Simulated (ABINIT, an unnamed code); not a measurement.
# Excitons of MgF2 (Sellaite) on ever denser meshes, part 2 of 3

Aim: the absorption spectrum of MgF2 (Sellaite) with electron-hole interaction, and what each part of the kernel does.

ABINIT 10.8.3 and the unnamed code; PBEsol and many-body steps on it, plane waves. Known limits of the many-body steps: not at the basis limit; coarse k mesh; bindings not settled in the k mesh.

So far. Step 4 (Self-energy, 2×2×4 mesh, 56 bands, screening to 98 eV): The gap on the mesh goes from 6.97 eV to 11.52 eV, a correction of +4.55 eV. Step 5 (Excitons): The lowest state lies at 9.360 eV, 2.164 eV under the direct gap.

## 6. Triplet (no exchange term)

Level of this step: Bethe-Salpeter equation on PBEsol with a scissors shift, plane waves, norm-conserving pseudopotentials (ABINIT).

File run.abi:

```
acell 3*1.0 Angstrom
rprim 
  4.625000000000 0.000000000000 0.000000000000
  0.000000000000 4.625000000000 0.000000000000
  0.000000000000 0.000000000000 3.052000000000
ntypat 2
znucl 12 9
natom 6
typat 1 1 2 2 2 2
xred 
  0.000000000000 0.000000000000 0.000000000000
  0.500000000000 0.500000000000 0.500000000000
  0.303000000000 0.303000000000 0.000000000000
  0.197000000000 0.803000000000 0.500000000000
  0.697000000000 0.697000000000 0.000000000000
  0.803000000000 0.197000000000 0.500000000000
pp_dirpath "pseudos"
pseudos "Mg.upf, F.upf"
ecut 38
ngkpt 2 2 4
nshiftk 1
shiftk 0 0 0
kptopt 1
chksymbreak 0
istwfk *1
occopt 1
irdwfk 1
optdriver 99
bs_calctype 1
mbpt_sciss 4.554 eV
bs_loband 14
nband 26
bs_exchange_term 0
bs_coulomb_term 11
bs_coupling 0
bs_algorithm 1
bs_freq_mesh 0 16 0.1 eV
zcut 0.15 eV
ecuteps 3.6
ecutwfn 19
inclvkb 2
irdscr 1
indata_prefix "in"
outdata_prefix "out"
tmpdata_prefix "tmp"
```

Run with:

```sh
OMP_NUM_THREADS=1 mpirun -n 4 abinit run.abi > log
```

Numbers of over 12 decimals in the logs are rounded to 6 here.

What it wrote:

```text
.Version 10.8.3 of ABINIT. v10.8.2 released Aug 2026.

 Symmetries : space group P4_2/m n m (#136); Bravais tP (primitive tetrag.)
[... echo of the input left out ...]
== DATASET  1 ==================================================================
-   mpi_nproc: 4, omp_nthreads: 1 (-1 if OMP is not activated)

--- !DatasetInfo
iteration_state: {dtset: 1, }
dimensions: {natom: 6, nkpt: 9, mband: 26, nsppol: 1, nspinor: 1, nspden: 1, mpw: 1756, }
cutoff_energies: {ecut:  19.0, pawecutdg:  -1.0, }
electrons: {nelect:   4.80000000E+01, charge:   0.00000000E+00, occopt:   1.00000000E+00, tsmear:   1.00000000E-02, }

 Exciton: Calculation of dielectric properties by solving the Bethe-Salpeter equation
 in frequency domain and reciprocal space on a transitions basis set.
 Based on a program developed by L. Reining, V. Olevano, F. Sottile,
 S. Albrecht, and G. Onida. Incorporated in ABINIT by M. Giantomassi.

.Using double precision arithmetic ; gwpc =  8

[... cell and pseudopotentials left out ...]
--------------------------------------------------------------------------------

 ==== K-mesh for the wavefunctions ====
 Number of points in the irreducible wedge :     9
[... list of points left out ...]
 Together with 16 symmetry operations and time-reversal symmetry
 yields    16 points in the full Brillouin Zone.

 ==== Q-mesh for the screening function ====
 Number of points in the irreducible wedge :     9
[... list of points left out ...]
 Together with 16 symmetry operations and time-reversal symmetry
 yields    16 points in the full Brillouin Zone.

 vcoul_init : cutoff-mode = AUXILIARY_FUNCTION
 q-points for optical limit:   1
     1)      0.000010    0.000020    0.000030
 setmesh: FFT mesh size selected  =    30x   30x   20
[...]
average of density, n =  0.108635
 r_s =    1.3001
 omega_plasma =   31.7937 [eV]

. Writing resonant excitonic Hamiltonian on file out_BSR; file size=   0.00 [Gb].
 Direct diagonalization of the resonant excitonic Hamiltonian, Matrix size= 352
. Using LAPACK sequential version.
 Excitonic eigenvalues in eV up to n=   32
   9.36616   9.69944   9.70362  10.15682  10.58923  10.60194  11.21905  11.24139
  11.31095  11.33766  11.33895  11.54575  11.57008  11.63776  11.64506  11.79391
  11.79721  12.20390  12.30144  12.30666  12.32449  12.34635  12.34890  12.36932
  12.38075  12.42089  12.48463  12.51502  12.80262  12.81102  12.87874  12.92308

 First excitonic eigenvalue=    9.37 [eV]
 Last  excitonic eigenvalue=   19.71 [eV]

 GW  direct gap      11.52  0.00 [eV]
 EXC direct gap       9.37  0.00 [eV]
 EXC binding energy   2.16  0.00 [eV]

 Excitonic eigenvalues up to the GW energy gap [eV]
  1 (  9.37  0.00)
  2 (  9.70  0.00)
  3 (  9.70  0.00)
[...]
10 ( 11.34  0.00)
 11 ( 11.34  0.00)

 Macroscopic dielectric function:
 omega [eV] <KS_RPA_nlf>  <GW_RPA_nlf>  <BSE>
   0.0000   1.3285   0.0000   1.2301   0.0000   1.2994   0.0000
   0.1000   1.3285   0.0001   1.2301   0.0000   1.2994   0.0001
   0.2000   1.3286   0.0002   1.2301   0.0001   1.2995   0.0001
[...]
0.8000   1.3305   0.0008   1.2307   0.0002   1.3009   0.0006
   0.9000   1.3311   0.0009   1.2309   0.0003   1.3013   0.0006

 Writing KS-RPA macroscopic dielectric function without local fields to file: out_RPA_NLF_MDF
 Writing GW-RPA macroscopic dielectric function without local fields to file: out_GW_NLF_MDF
 Writing EXC Macroscopic dielectric function to file: out_EXC_MDF

== END DATASET(S) ==============================================================
================================================================================

 -outvars: echo values of variables after computation  --------
           etotal      0.0000000000E+00
            nband          26
             nkpt           9
          spgroup         136
 [... the other variables as echoed above ...]

 Calculation completed.
```

The lowest triplet lies at 9.366 eV; without spin-orbit coupling triplets are dark, so no spectrum is read. It stands above the singlet of this mesh, which can only come from a narrower window.

## 7. Beyond Tamm-Dancoff

run.abi, as its differences from that of step 6:

```diff
@@ -32,5 +32,5 @@
 nband 26
-bs_exchange_term 0
+bs_exchange_term 1
 bs_coulomb_term 11
-bs_coupling 0
+bs_coupling 1
 bs_algorithm 1
```

What it wrote:

```text
.Version 10.8.3 of ABINIT. v10.8.2 released Aug 2026.

 Symmetries : space group P4_2/m n m (#136); Bravais tP (primitive tetrag.)
[... echo of the input left out ...]
== DATASET  1 ==================================================================
-   mpi_nproc: 4, omp_nthreads: 1 (-1 if OMP is not activated)

--- !DatasetInfo
iteration_state: {dtset: 1, }
dimensions: {natom: 6, nkpt: 9, mband: 26, nsppol: 1, nspinor: 1, nspden: 1, mpw: 1756, }
cutoff_energies: {ecut:  19.0, pawecutdg:  -1.0, }
electrons: {nelect:   4.80000000E+01, charge:   0.00000000E+00, occopt:   1.00000000E+00, tsmear:   1.00000000E-02, }

 Exciton: Calculation of dielectric properties by solving the Bethe-Salpeter equation
 in frequency domain and reciprocal space on a transitions basis set.
 Based on a program developed by L. Reining, V. Olevano, F. Sottile,
 S. Albrecht, and G. Onida. Incorporated in ABINIT by M. Giantomassi.

.Using double precision arithmetic ; gwpc =  8

[... cell and pseudopotentials left out ...]
--------------------------------------------------------------------------------

 ==== K-mesh for the wavefunctions ====
 Number of points in the irreducible wedge :     9
[... list of points left out ...]
 Together with 16 symmetry operations and time-reversal symmetry
 yields    16 points in the full Brillouin Zone.

 ==== Q-mesh for the screening function ====
 Number of points in the irreducible wedge :     9
[... list of points left out ...]
 Together with 16 symmetry operations and time-reversal symmetry
 yields    16 points in the full Brillouin Zone.

 vcoul_init : cutoff-mode = AUXILIARY_FUNCTION
 q-points for optical limit:   1
     1)      0.000010    0.000020    0.000030
 setmesh: FFT mesh size selected  =    30x   30x   20
[...]
q = (  0.000000  0.000000  0.917917) [r.l.u.]
 q = (  1.391012  0.000000  0.000000) [r.l.u.]
 q = (  0.000000  1.391012  0.000000) [r.l.u.]
 q = (  0.000000  0.000000  0.917917) [r.l.u.]
 Number of electrons calculated from density =   47.8603; Expected =   48.0000
 average of density, n =  0.108635
 r_s =    1.3001
 omega_plasma =   31.7937 [eV]

. Writing resonant excitonic Hamiltonian on file out_BSR; file size=   0.00 [Gb].
. Writing coupling excitonic Hamiltonian on file out_BSC; file size=   0.00 [Gb].
. Direct diagonalization of the full excitonic Hamiltonian, Matrix size= 704
. Using LAPACK sequential version to solve FHv = ev with H positive definite.
 First excitonic eigenvalue:    9.40 [eV].
 Last  excitonic eigenvalue:   19.73 [eV].

 GW  direct gap      11.52  0.00 [eV]
 EXC direct gap       9.40  0.00 [eV]
 EXC binding energy   2.12  0.00 [eV]

 Excitonic eigenvalues up to the GW energy gap [eV]
353 (  9.40  0.00)
354 (  9.74  0.00)
355 (  9.74  0.00)
[...]
362 ( 11.42  0.00)
363 ( 11.44  0.00)

 Macroscopic dielectric function:
 omega [eV] <KS_RPA_nlf>  <GW_RPA_nlf>  <BSE>
   0.0000   1.3285   0.0000   1.2301   0.0000   1.2970  -0.0000
   0.1000   1.3285   0.0001   1.2301   0.0000   1.2970   0.0001
   0.2000   1.3286   0.0002   1.2301   0.0001   1.2971   0.0001
[...]
0.8000   1.3305   0.0008   1.2307   0.0002   1.2984   0.0005
   0.9000   1.3311   0.0009   1.2309   0.0003   1.2988   0.0006

 Writing KS-RPA macroscopic dielectric function without local fields to file: out_RPA_NLF_MDF
 Writing GW-RPA macroscopic dielectric function without local fields to file: out_GW_NLF_MDF
 Writing EXC Macroscopic dielectric function to file: out_EXC_MDF

== END DATASET(S) ==============================================================
================================================================================

 -outvars: echo values of variables after computation  --------
           etotal      0.0000000000E+00
            nband          26
             nkpt           9
          spgroup         136
 [... the other variables as echoed above ...]

 Calculation completed.
```

Numbers from this step:

```
direct gap of the transition levels              : 11.52 eV
transitions in the window                        : 352
lowest state                                     : 9.4 eV
binding of the lowest state below the direct gap : 2.124 eV
Coulomb term of one mesh cell                    : 2.081 eV
```

The binding is 1.0 times the screened Coulomb term of one mesh cell (2.08 eV), so it is not shown settled.

The lowest state lies at 9.400 eV, 2.124 eV under the direct gap.

The ε₂ has structure finer than the step of the table below, so its rows give means over 0.5 eV, whole bins alone (the curve runs from 0 to 15.9 eV). Peaks (eV: height): BSE 9.70: 2.42, 10.20: 1.47, 11.70: 1.86, 12.40: 2.07, 14.20: 0.746; no electron-hole interaction 11.90: 0.850, 13.70: 1.12, 14.30: 0.937, 14.90: 1.31, 15.60: 1.09; Kohn-Sham, no shift 7.30: 0.907, 9.10: 1.06, 10.40: 1.24, 11.00: 1.10, 11.50: 1.46, 12.60: 1.19, 13.30: 1.31.

Mean over the three Cartesian directions of q; broadening 0.15 eV; transition window only. Limits: finite bands, cutoff and mesh; coarse k mesh; exciton not shown settled in the k mesh. ε₂ against photon energy; means over each step:

| photon energy (eV) | BSE | no electron-hole interaction | Kohn-Sham, no shift |
| --- | --- | --- | --- |
| 0.5 | 3.4e-4 | 1.5e-4 | 4.9e-4 |
| 1.0 | 6.8e-4 | 3.0e-4 | 9.7e-4 |
| 1.5 | 0.00103 | 4.6e-4 | 0.00147 |
| 2.0 | 0.00142 | 6.3e-4 | 0.00206 |
| 2.5 | 0.00186 | 8.0e-4 | 0.00273 |
| 3.0 | 0.00233 | 9.8e-4 | 0.00352 |
| 3.5 | 0.00289 | 0.00118 | 0.00451 |
| 4.0 | 0.00356 | 0.00139 | 0.00578 |
| 4.5 | 0.00435 | 0.00165 | 0.00754 |
| 5.0 | 0.00537 | 0.00194 | 0.0102 |
| 5.5 | 0.00667 | 0.00226 | 0.0145 |
| 6.0 | 0.00840 | 0.00264 | 0.0234 |
| 6.5 | 0.0109 | 0.00310 | 0.0500 |
| 7.0 | 0.0145 | 0.00364 | 0.292 |
| 7.5 | 0.0204 | 0.00433 | 0.600 |
| 8.0 | 0.0313 | 0.00521 | 0.226 |
| 8.5 | 0.0561 | 0.00638 | 0.128 |
| 9.0 | 0.144 | 0.00803 | 0.634 |
| 9.5 | 1.06 | 0.0105 | 0.587 |
| 10.0 | 1.49 | 0.0145 | 0.687 |
| 10.5 | 0.505 | 0.0225 | 0.876 |
| 11.0 | 0.225 | 0.0454 | 0.874 |
| 11.5 | 1.05 | 0.227 | 1.11 |
| 12.0 | 0.892 | 0.620 | 0.759 |
| 12.5 | 1.25 | 0.269 | 0.967 |
| 13.0 | 0.442 | 0.120 | 0.723 |
| 13.5 | 0.521 | 0.563 | 1.03 |
| 14.0 | 0.560 | 0.592 | 0.680 |
| 14.5 | 0.529 | 0.678 | 0.277 |
| 15.0 | 0.503 | 0.908 | 0.233 |
| 15.5 | 0.441 | 0.849 | 0.172 |

## 8. Dielectric constant by perturbation theory

This step: unnamed code; DFT, PBEsol, linear response to an electric field, plane waves, PAW.

ε∞ sets how strongly the crystal screens. Perturbation theory gives it with local fields and without a sum over empty bands.

File input.yaml:

```yaml
crystal:
  lattice:
    - [4.625, 0.0, 0.0]
    - [0.0, 4.625, 0.0]
    - [0.0, 0.0, 3.052]
  atoms:
    - { symbol: Mg, position: [0.0, 0.0, 0.0] }
    - { symbol: Mg, position: [0.5, 0.5, 0.5] }
    - { symbol: F, position: [0.303, 0.303, 0.0] }
    - { symbol: F, position: [0.197, 0.803, 0.5] }
    - { symbol: F, position: [0.697, 0.697, 0.0] }
    - { symbol: F, position: [0.803, 0.197, 0.5] }
kpoints:
  mp_grid: { grid: [6, 6, 8] }
hamiltonian:
  xc: pbesol
scf:
  occupations: { method: fixed }
dielectric: {}
```

Run with:

```sh
dft run input.yaml --threads 4 --pin off --max-ram 7372MiB --backend cpu --events-out ev --progress --plain --runs-dir out
```

What it wrote:

```text
Engine: dft, aarch64-unknown-linux-gnu
Pseudopotentials: kind: paw
Pseudopotential: Mg, paw, valence charge 10, recommended cutoff 420 eV (normal), Mg.paw
Pseudopotential: F, paw, valence charge 7, recommended cutoff 420 eV (normal), F.paw
Functional definition: PBEsol
  exchange = pbesol_x
  correlation = pbesol_c
Crystal: 6 atoms, lattice volume = 65.284 Å³
[...]
-0.04370    1.97574    0.00000
[...]
site 2:
[...]
site 3:
[...]
site 4:
[...]
0.00000    0.00000   -1.03532
    site 5:
        -0.98787    0.21208    0.00000
         0.21208   -0.98787    0.00000
         0.00000    0.00000   -1.03532
  Z* charge neutrality: 2.036e-5 e pre-enforcement
  k-mesh period / interband length: 24.4 Å / 0.89 Å = 27.53 at k = (0.0000, 0.0000, 0.0000), direct gap 6.952 eV — 14 or more, which is no proof of convergence
[key lines of the parts left out:]
SCF converged after 8 iterations
Free energy (F): -7035.890455 eV
Fermi energy:    2.346916 eV
```

Elapsed: 22 s, on 4 threads; peak memory 0.85 GiB.

The field response gives a mean ε∞ of 2.04, which the model screening below takes as its input.

## 9. Model screening

This step: ABINIT 10.8.3; Bethe-Salpeter equation on PBEsol with a scissors shift, plane waves, norm-conserving pseudopotentials.

run.abi, as its differences from that of step 7:

```diff
@@ -30,9 +30,9 @@
 mbpt_sciss 4.554 eV
-bs_loband 14
-nband 26
+bs_loband 13
+nband 28
 bs_exchange_term 1
-bs_coulomb_term 11
-bs_coupling 1
-bs_algorithm 1
-bs_freq_mesh 0 16 0.1 eV
+bs_coulomb_term 21
+bs_coupling 0
+bs_algorithm 2
+bs_freq_mesh 0 18 0.1 eV
 zcut 0.15 eV
@@ -41,3 +41,6 @@
 inclvkb 2
-irdscr 1
+mdf_epsinf 2.04
+irdden 1
+bs_haydock_niter 300
+bs_haydock_tol -0.02 0
 indata_prefix "in"
```

Run with:

```sh
OMP_NUM_THREADS=1 mpirun -n 4 abinit run.abi > log
```

What it wrote:

```text
.Version 10.8.3 of ABINIT. v10.8.2 released Aug 2026.

 Symmetries : space group P4_2/m n m (#136); Bravais tP (primitive tetrag.)
[... echo of the input left out ...]
== DATASET  1 ==================================================================
-   mpi_nproc: 4, omp_nthreads: 1 (-1 if OMP is not activated)

--- !DatasetInfo
iteration_state: {dtset: 1, }
dimensions: {natom: 6, nkpt: 9, mband: 28, nsppol: 1, nspinor: 1, nspden: 1, mpw: 1756, }
cutoff_energies: {ecut:  19.0, pawecutdg:  -1.0, }
[...]
0.1000   1.4876   0.0001   1.3514   0.0000   1.4534   0.0001
   0.2000   1.4877   0.0002   1.3514   0.0001   1.4535   0.0002
[...]
0.8000   1.4901   0.0009   1.3522   0.0003   1.4553   0.0007
   0.9000   1.4907   0.0011   1.3525   0.0004   1.4558   0.0008

== END DATASET(S) ==============================================================
================================================================================

 -outvars: echo values of variables after computation  --------
           etotal      0.0000000000E+00
            nband          28
             nkpt           9
          spgroup         136
 [... the other variables as echoed above ...]

 Calculation completed.
```

This step gave:

* direct gap of the transition levels: 11.52 eV
* transitions in the window: 768
* Coulomb term of one mesh cell: 1.974 eV

The ε₂ has structure finer than the step of the table below, so its rows give means over 0.5 eV, whole bins alone (the curve runs from 0 to 18 eV). Peaks (eV: height): BSE 9.80: 2.91, 10.30: 1.75, 11.70: 2.52, 12.40: 2.80, 14.30: 1.11, 16.00: 1.14, 17.40: 1.30; no electron-hole interaction 11.90: 0.853, 13.70: 1.13, 14.30: 0.945, 14.90: 1.32, 15.60: 1.11, 16.00: 1.51, 17.10: 1.59; Kohn-Sham, no shift 10.40: 1.25, 11.00: 1.12, 11.50: 1.51, 12.60: 1.60, 13.50: 2.11, 14.90: 1.71, 15.50: 1.23.

Mean over the three Cartesian directions of q; broadening 0.15 eV; transition window only. Limits: finite bands, cutoff and mesh; coarse k mesh; exciton not shown settled in the k mesh. Table of ε₂ by photon energy; means over each step:

```
photon energy (eV)      BSE  no electron-hole interaction  Kohn-Sham, no shift
               0.5   4.5e-4                        2.1e-4               5.9e-4
               1.0   9.3e-4                        3.9e-4              0.00119
               1.5  0.00137                        6.1e-4              0.00183
               2.0  0.00190                        8.1e-4              0.00253
               2.5  0.00249                       0.00105              0.00333
               3.0  0.00312                       0.00128              0.00425
               3.5  0.00385                       0.00155              0.00539
               4.0  0.00470                       0.00184              0.00684
               4.5  0.00572                       0.00215              0.00880
               5.0  0.00698                       0.00251               0.0116
               5.5  0.00860                       0.00291               0.0163
               6.0   0.0107                       0.00340               0.0254
               6.5   0.0136                       0.00392               0.0524
               7.0   0.0179                       0.00458                0.295
               7.5   0.0246                       0.00539                0.604
               8.0   0.0364                       0.00640                0.230
               8.5   0.0617                       0.00773                0.133
               9.0    0.141                       0.00951                0.640
               9.5    0.857                        0.0122                0.595
              10.0     1.95                        0.0164                0.698
              10.5    0.838                        0.0247                0.891
              11.0    0.293                        0.0479                0.898
              11.5     1.25                         0.230                 1.18
              12.0     1.41                         0.623                0.995
              12.5     1.70                         0.273                 1.35
              13.0    0.587                         0.125                 1.04
              13.5    0.694                         0.569                 1.94
              14.0    0.748                         0.600                 1.21
              14.5    0.947                         0.688                0.999
              15.0    0.730                         0.922                 1.33
              15.5    0.610                         0.872                 1.06
              16.0    0.973                          1.16                0.689
              16.5    0.687                          1.01                0.536
              17.0    0.773                          1.32                0.461
              17.5     1.02                          1.00                0.304
```

## 10. Empty states on the mesh, 4×4×4 mesh, 42 bands

This step: DFT, PBEsol, plane waves, norm-conserving pseudopotentials.

run.abi, as its differences from that of step 9:

```diff
@@ -19,28 +19,15 @@
 ecut 38
-ngkpt 2 2 4
+ngkpt 4 4 4
 nshiftk 1
-shiftk 0 0 0
-kptopt 1
+shiftk 0.11 0.21 0.31
+kptopt 3
 chksymbreak 0
+iscf -2
+irdden 1
 istwfk *1
-occopt 1
-irdwfk 1
-optdriver 99
-bs_calctype 1
-mbpt_sciss 4.554 eV
-bs_loband 13
-nband 28
-bs_exchange_term 1
-bs_coulomb_term 21
-bs_coupling 0
-bs_algorithm 2
-bs_freq_mesh 0 18 0.1 eV
-zcut 0.15 eV
-ecuteps 3.6
-ecutwfn 19
-inclvkb 2
-mdf_epsinf 2.04
-irdden 1
-bs_haydock_niter 300
-bs_haydock_tol -0.02 0
+nband 42
+nbdbuf 4
+tolwfr 1e-09
+nstep 60
+prtvol 0
 indata_prefix "in"
```

What it wrote:

```text
.Version 10.8.3 of ABINIT. v10.8.2 released Aug 2026.

 Symmetries : space group P4_2/m n m (#136); Bravais tP (primitive tetrag.)
[... echo of the input left out ...]
== DATASET  1 ==================================================================
-   mpi_nproc: 4, omp_nthreads: 1 (-1 if OMP is not activated)

--- !DatasetInfo
iteration_state: {dtset: 1, }
dimensions: {natom: 6, nkpt: 64, mband: 42, nsppol: 1, nspinor: 1, nspden: 1, mpw: 4970, }
cutoff_energies: {ecut:  38.0, pawecutdg:  -1.0, }
[...]
0.26382    0.44659    0.44858    0.50340    0.52640    0.57437    0.58496    0.67289
   0.67423    0.70515    0.75876    0.79216    0.81486    0.81620    0.85385    0.86197
   0.90958    0.97689
 prteigrs : prtvol=0 or 1, do not print more k-points.

== END DATASET(S) ==============================================================
================================================================================

 -outvars: echo values of variables after computation  --------
            nband          42
             nkpt          64
          spgroup         136
 [... the other variables as echoed above ...]

 Calculation completed.
```

This step gave:

```yaml
gap: 7.237 eV
k_of_the_valence_top: 0.0275, 0.0525, 0.0775
k_of_the_conduction_bottom: 0.0275, 0.0525, 0.0775
least_direct_gap: 7.237 eV
k_points_computed: 64
lowest_point_of_the_top_converged_band_above_the_valence_top: 20.48 eV
```

On this mesh the gap is 7.237 eV.

(Continued in part 3 of 3.)

[Paths, hosts, dates, memory and timing lines, banners, echoed tables and standing remarks are left out of the program output.]

[Logs are printed without paths, hosts, clocks, repeated set-up lines and the standing remarks that a program may print on its own settings, such as how far it seeks lower states.]

[Runs of the session that timed out or met a known fault of the program may be left out.]

[Hosts, paths, dates, database ids (printed as entryN), source tags and the programs' standing remarks are cut or masked in the printed files.]

[G0W0 gaps are taken among the corrected bands and points alone; a level outside them can change the order at an edge.]

[Where the unnamed code stands beside ABINIT at settings called matched, ABINIT's density can come from a denser mesh and the files from another edition; pairs whose starting gaps differed by over 0.03 eV were left out, so agreement reads better than it is.]
